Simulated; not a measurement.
# W_C (+1) in a 128-atom cell of C (Fd-3m), part 2 of 2

How does the lattice of C (Fd-3m) respond to W_C at charge +1, and which states lie at the filling edge? The model is a cell of 128 host atoms with 1 C taken out and 1 W put in.

Plane-wave PAW DFT, PBEsol; relaxation and single points of a defect supercell at fixed charge in a uniform background.

So far: Set-up; Geometry, PBEsol.

### 3. Levels and charges at this geometry

Level of this step: plane-wave PAW DFT, PBEsol; single point of a charged defect supercell on the structure relaxed with PBEsol; PAW set soft_1.

Defect states can disperse in a cell of this size, so the energy is taken again at a 2×2×2 shifted mesh, on the relaxed structure. This run also reports how far each state near the gap is spread, and the spin density at the nuclei.

The sampling is now a 2×2×2 shifted mesh.

File qp1_M1.point/input.yaml:

```yaml
crystal:
  checkpoint: "../qp1_M1.relax.run"
  host: checkpoint
total_charge: 1
basis:
  ecutwfc: 420
  xc_grid: 2
hamiltonian:
  xc: pbesol
  pseudopotentials: { kind: paw, paw: { folder: soft_1 }, xc_functional: pbe }
kpoints:
  mp_grid: { grid: [2, 2, 2], shift: [0.5, 0.5, 0.5] }
magnetization:
  spin_polarized: true
  initial_magnetization: 1
  spin_locking: { lock_magnetization: hard }
scf:
  occupations: { method: fermi_dirac, width: 0.01 }
  max_iter: 100
output:
  forces: true
  eigenvalues: true
  charged_corrections:
    epsilon: 5.87
    static_epsilon: 5.87
    defect_position: [0.5, 0.5, 0.5]
  eigenstates: { localisation: true }
  populations: true
  efg: {}
checkpoint:
  read: "../qp1_M1.relax.run"
  write: "../qp1_M1.point.run"
  compress: false
  write_wavefunctions: false
  write_every: 100000
```

The run is started by

```sh
$ dft run input.yaml --threads 4 --pin off --max-ram 7536MiB --backend cpu --events-out ev --progress --plain --runs-dir out
```

Numbers of over 12 decimals in the logs are rounded to 6 here.

Log:

```text
[...]
crystal.checkpoint: the structure is that of <dir>, a `relax` run, at its step 9: its result, under pbesol at a charge of 1 e; 128 atoms read, 0 with a starting moment; crystal.structure_sha256 for this input is
W: output.efg is read without spin–orbit coupling, which moves field gradients at and beside such atoms by some per cent and up to a factor of two; PAW files take it under magnetization.noncollinear and magnetization.spin_orbit
[...]
Crystal: 128 atoms, lattice volume = 718.100 Å³
Basis set: ecut = 420 eV, 14163 PW (Γ), exchange–correlation on 144×144×144 points (8 copies of the dense FFT grid, shifted against one another)
Bands: 389, of which v1, the nominal top of the filled ones, is band 261 counted from 1 (260 counted from 0)
Symmetry: 1 space group operations
[...]
k-points: 4 of 8 (time reversal used)
[...]
Starting moments: Σ|m| = 1 μB on 128 of 128 sites; this step starts from the density that it was given
[...]
iter 1 solved again at ethr=7.97e-6 eV; its pass at ethr=3.10e-3 eV (dr2=4.15e-2 eV) is discarded
SCF iter   1: F=—  HF=-41585.581227 eV  |F-HF|=—  |Δ(HF+E_count)|=         —  Δρ=2.05e-3 (↑2.05e-3 ↓1.32e-3)  dr2=4.04e-2  dr2_m=3.99e-3  M=1.000 μB ∫|m|=1.098 μB  β_m=0.30  ethr=7.97e-6  ⟨swp⟩=8.5  Hψ=20875  notcnv=0  defer=3
[...]
spin=Collinear: Kerker preconditioning applied to the charge; magnetization (m = ρ↑ − ρ↓) channel mixes plain (no charge-response kernel on spin).
SCF iter   2: F=—  HF=-41585.577040 eV  |F-HF|=—  |Δ(HF+E_count)|=   4.19e-3  Δρ=1.47e-3 (↑1.47e-3 ↓9.64e-4)  dr2=2.23e-2  dr2_m=1.95e-3  M=1.000 μB ∫|m|=1.099 μB  β_m=0.65  ethr=7.75e-6  ⟨swp⟩=2.5  Hψ=4304  notcnv=0  defer=3
[...]
SCF iter   9: F=-41585.571117 eV  HF=-41585.571117 eV  |F-HF|=2.02e-8  |Δ(HF+E_count)|=   2.46e-8  Δρ=8.80e-7 (↑8.80e-7 ↓7.66e-7)  dr2=2.71e-8  dr2_m=2.83e-10  M=1.000 μB ∫|m|=1.103 μB  ethr=1.92e-11  ⟨swp⟩=8.5  Hψ=11519  notcnv=0
SCF 1 converged in 9 iterations: F = -41585.571117 eV  dr2 = 2.71e-8
[...]
SCF converged after 9 iterations
Stability checked in part: among states of this total moment the steps that led to this state did not find it unstable. No probe was made; neither looks for a lower state of another moment (fixed_total_moment; see scf.lower_state_search)
Magnetization: 1.0000 μB (261.0000 up, 260.0000 down)
Absolute magnetization: 1.1035 μB (∫|ρ↑−ρ↓|, with the PAW one-centre terms)
[...]
Per-site moments (μB) at R_I (Å): [(-1.1173840072237558e-6, 0.633979), (-2.2997711213064607e-5, 0.633733), (3.100627306031244e-5, 0.633530), [... 125 left out ...]
Free energy (F): -41585.571117 eV
[...]
Internal energy: -41585.567722 eV  (E = F + TS)
E sigma→0 (E₀):  -41585.569419 eV
Entropy (-TS):   -0.003395 eV (-0.027 meV/atom)
Fermi energy:    14.770395 (↑ 14.770395, ↓ 14.417007) eV
[...]
--- Forces (eV/Å), atoms counted from 1 ---
  atom   1  C      0.03344375     0.03370479     0.03208270
  atom   2  C     -0.03325239    -0.03348110    -0.03255342
  [... 51 atoms left out ...]
  atom  54  C     -0.41684409     0.08705184    -0.04276619
  [... 6 atoms left out ...]
  atom  61  C      0.19527712    -0.08771544    -0.02265772
  [... 16 atoms left out ...]
  atom  78  C      0.08191066    -0.39840553    -0.05025620
  [... 4 atoms left out ...]
  atom  83  C     -0.09310550    -0.09362168     0.22519074
  atom  84  C     -0.08810736    -0.08903149    -0.53382707
  atom  85  W      0.36485427     0.36265791     0.41790522
  atom  86  C     -0.01065397    -0.01536399    -0.16098971
  atom  87  C      0.08630846     0.08759874     0.06824484
  [... 21 atoms left out ...]
  atom 109  C     -0.08713973     0.19303321    -0.02033897
  [... 7 atoms left out ...]
  atom 117  C     -0.01944321     0.03349096     0.02549816
  [... 11 atoms left out ...]
  max |Σ_I F_I| component: 3.32e-5 eV/Å
--- PAW observables at the nuclei: V_zz in 10²¹ V/m², potentials from the cell's mean, atoms counted from 1 ---
  [... 106 lines on atoms farther from the defect left out ...]
  atom  54  C  V_zz =    -3.306396   η = 0.1032   by run symmetry: allowed
            electrostatic potential = -420.830850 V   contact ρ = 860.331213 e/Å³   contact ρ_s (e/Å³): all electrons -0.061226, valence -0.072767
  [... 12 lines on atoms farther from the defect left out ...]
  atom  61  C  V_zz =    +0.470621   η = 0.5204   by run symmetry: allowed
[...]
atom  78  C  V_zz =    -3.303706   η = 0.1007   by run symmetry: allowed
[...]
atom  83  C  V_zz =    +0.760311   η = 0.0242   by run symmetry: allowed
[...]
atom  84  C  V_zz =    -3.385818   η = 0.3674   by run symmetry: allowed
[...]
atom  85  W  V_zz =   -18.964631   η = 0.8504   by run symmetry: allowed
[...]
atom  86  C  V_zz =    -3.054446   η = 0.2252   by run symmetry: allowed
[...]
atom  87  C  V_zz =    +0.600727   η = 0.0584   by run symmetry: allowed
[...]
atom 109  C  V_zz =    +0.469476   η = 0.5207   by run symmetry: allowed
[...]
atom 117  C  V_zz =    -0.368725   η = 0.6847   by run symmetry: allowed
[...]
--- Charged-cell corrections in eV (Makov–Payne, q = +1.000 e, ε = 5.870) ---
[...]
E_corr1          = +0.395605  (monopole, q²α_M/2εL)
[...]
--- Band table (eV; the first three rows and the last of 8) ---
[...]
[... further k-points left out ...]
--- Löwdin populations: 128 sites ---
  site symbol       q [e]    m [muB]
     0      C      3.9822     0.0000
     1      C      3.9825    -0.0000
  [... 51 atoms left out ...]
    53      C      4.1201    -0.0140
  [... 6 atoms left out ...]
    60      C      3.9890     0.0029
  [... 16 atoms left out ...]
    77      C      4.1203    -0.0140
  [... 4 atoms left out ...]
    82      C      3.9910     0.0031
    83      C      4.1208    -0.0127
    84      W     12.9116     0.8420
    85      C      4.1458    -0.0144
    86      C      3.9840     0.0030
  [... 21 atoms left out ...]
   108      C      3.9890     0.0030
  [... 7 atoms left out ...]
   116      C      3.9885     0.0204
  [... 11 atoms left out ...]
  spilling = 0.003248 (of n_electrons = 521.000000)
```

It took 4 min on 4 threads of Arm Neoverse V2, shared host; peak memory 5.6 GiB; 14 min of CPU time.

In the SCF lines HF is the Harris–Foulkes energy and dr2 the Hartree energy of the density residual, in eV; the loop may stop once dr2 is under the threshold and the program's other checks hold. Hψ counts applications of the Hamiltonian.

Under PBEsol at a 2×2×2 shifted mesh the largest force component on this structure is 0.53 eV/Å, so it isn't at rest in these settings.

From eigenstates.tsv, first k-point; energies on the run's zero. The participation number counts the atoms that a state is spread over, of 128; bands count from 0.

| spin | band | energy (eV) | occupation | participation | largest share on | share |
| --- | --- | --- | --- | --- | --- | --- |
| down | 254 | 12.626 | 1.00 | 41.9 | C86 | 0.10 |
| down | 255 | 12.813 | 1.00 | 54.3 | W85 | 0.08 |
| down | 256 | 12.839 | 1.00 | 55.1 | W85 | 0.09 |
| down | 257 | 13.212 | 1.00 | 116.7 | W85 | 0.02 |
| down | 258 | 13.661 | 1.00 | 121.8 | W85 | 0.02 |
| down | 259 | 13.681 | 1.00 | 121.8 | W85 | 0.02 |
| down | 260 | 15.153 | 0.00 | 3.4 | W85 | 0.53 |
| down | 261 | 15.516 | 0.00 | 3.3 | W85 | 0.54 |
| down | 262 | 18.005 | 0.00 | 26.9 | W85 | 0.15 |
| down | 263 | 18.076 | 0.00 | 28.7 | W85 | 0.13 |
| down | 264 | 18.078 | 0.00 | 27.4 | W85 | 0.13 |
| up | 256 | 12.802 | 1.00 | 66.6 | W85 | 0.07 |
| up | 257 | 13.199 | 1.00 | 119.9 | W85 | 0.02 |
| up | 258 | 13.650 | 1.00 | 121.7 | W85 | 0.02 |
| up | 259 | 13.670 | 1.00 | 121.6 | W85 | 0.02 |
| up | 260 | 14.613 | 1.00 | 3.2 | W85 | 0.55 |
| up | 261 | 14.779 | 0.30 | 3.4 | W85 | 0.54 |
| up | 262 | 17.942 | 0.00 | 24.3 | W85 | 0.16 |
| up | 263 | 17.993 | 0.00 | 23.1 | W85 | 0.15 |
| up | 264 | 17.999 | 0.00 | 24.8 | W85 | 0.14 |
| up | 265 | 18.430 | 0.00 | 114.3 | C48 | 0.02 |
| up | 266 | 18.467 | 0.00 | 113.6 | C83 | 0.02 |

Valence electrons by atom (Löwdin), nearest atoms first, with the excess over far atoms of the same element, which can also hold differences between inequivalent host sites (the log counts sites from 0):

| atom | distance from the centre (Å) | electrons | excess |
| --- | --- | --- | --- |
| W85 | 0.09 | 12.912 | - |
| C86 | 1.80 | 4.146 | 0.164 |
| C84 | 1.86 | 4.121 | 0.139 |
| C78 | 1.88 | 4.120 | 0.138 |
| C54 | 1.88 | 4.120 | 0.138 |
| C83 | 2.54 | 3.991 | 0.009 |
| C87 | 2.54 | 3.984 | 0.002 |
| C109 | 2.57 | 3.989 | 0.007 |

The largest moments in the atoms' spheres: W85 0.32, C77 0.01, C53 0.01, C93 0.01, C117 0.01, C55 0.01 μB.

Contact couplings A = (2/3) μ0 ge μB gN μN ρs / (2S h), for each element's most abundant magnetic isotope:

| atom | isotope | distance from the centre (Å) | contact spin density (e/Å³) | A (MHz) |
| --- | --- | --- | --- | --- |
| C77 | 13C | 2.59 | 0.229 | 38.2 |
| C53 | 13C | 2.59 | 0.227 | 37.9 |
| W85 | 183W | 0.09 | -1.29 | -36.0 |
| C93 | 13C | 2.58 | 0.207 | 34.5 |
| C117 | 13C | 2.58 | 0.205 | 34.2 |
| C55 | 13C | 2.59 | 0.175 | 29.2 |
| C79 | 13C | 2.59 | 0.175 | 29.1 |
| C115 | 13C | 2.59 | 0.149 | 24.9 |
| C91 | 13C | 2.59 | 0.149 | 24.8 |
| C86 | 13C | 1.80 | -0.0714 | -11.9 |

### 4. What came out

| Property | Result |
| --- | --- |
| charge | +1 |
| total moment | 1.00 μB, locked in the input |
| energy gained in the first finished relaxation of this state as set up | 23.19 eV, from the randomly displaced start |
| largest displacement from the ideal sites | 0.35 Å |
| neighbours of W85 | C 1.85, C 1.85, C 1.85, C 1.89, C 2.47, C 2.51, C 2.51 Å |
| correction by place-levels, image charge and alignment (PBEsol) | 0.77 eV |
| move of W85 off its site | 0.10 Å |
| states at the filling edge | filled in part |

What this shows: At charge +1 the cell relaxes by 23.19 eV from its start (a figure that depends in part on that start) in its first finished relaxation; after the last one (PBEsol) atoms stand up to 0.35 Å from the ideal sites. place-levels (PBEsol) holds charge +1 at 1 μB, and puts (+1/0) at 0.80 eV above the valence top, with a gap of 4.02 eV. The energy fell by 23.191 eV from the randomly displaced start; against the sites as typed, C54 ends farthest off, by 0.35 Å, once the mean shift is taken out. Against a neutral run at the same places, place-levels reads the difference in charge as narrow (0.96 Å where it is widest against the cell, wide from 1.42 Å); the carrier so read can be that of either run. Under PBEsol at a 2×2×2 shifted mesh, some levels at the filling edge are filled in part, under a smearing of 0.01 eV. What this leaves open: PBEsol makes the gap too small and tends to spread out bound carriers; spin–orbit coupling, which can matter with heavy atoms, is left out; force components of up to 0.53 eV/Å remain in a run at the final settings.

[Logs are printed without paths, hosts, clocks, repeated set-up lines and the standing remarks that a program may print on its own settings, such as how far it seeks lower states.]

[Hosts, paths, dates, database ids (printed as entryN), source tags and the programs' standing remarks are cut or masked in the printed files.]

[A defect's name tells the site on which it was built; relaxed atoms can leave that site.]

[For some hosts the program warned that the k-mesh of the response run may be too coarse for force constants and the static dielectric constant; such warnings are not shown here.]
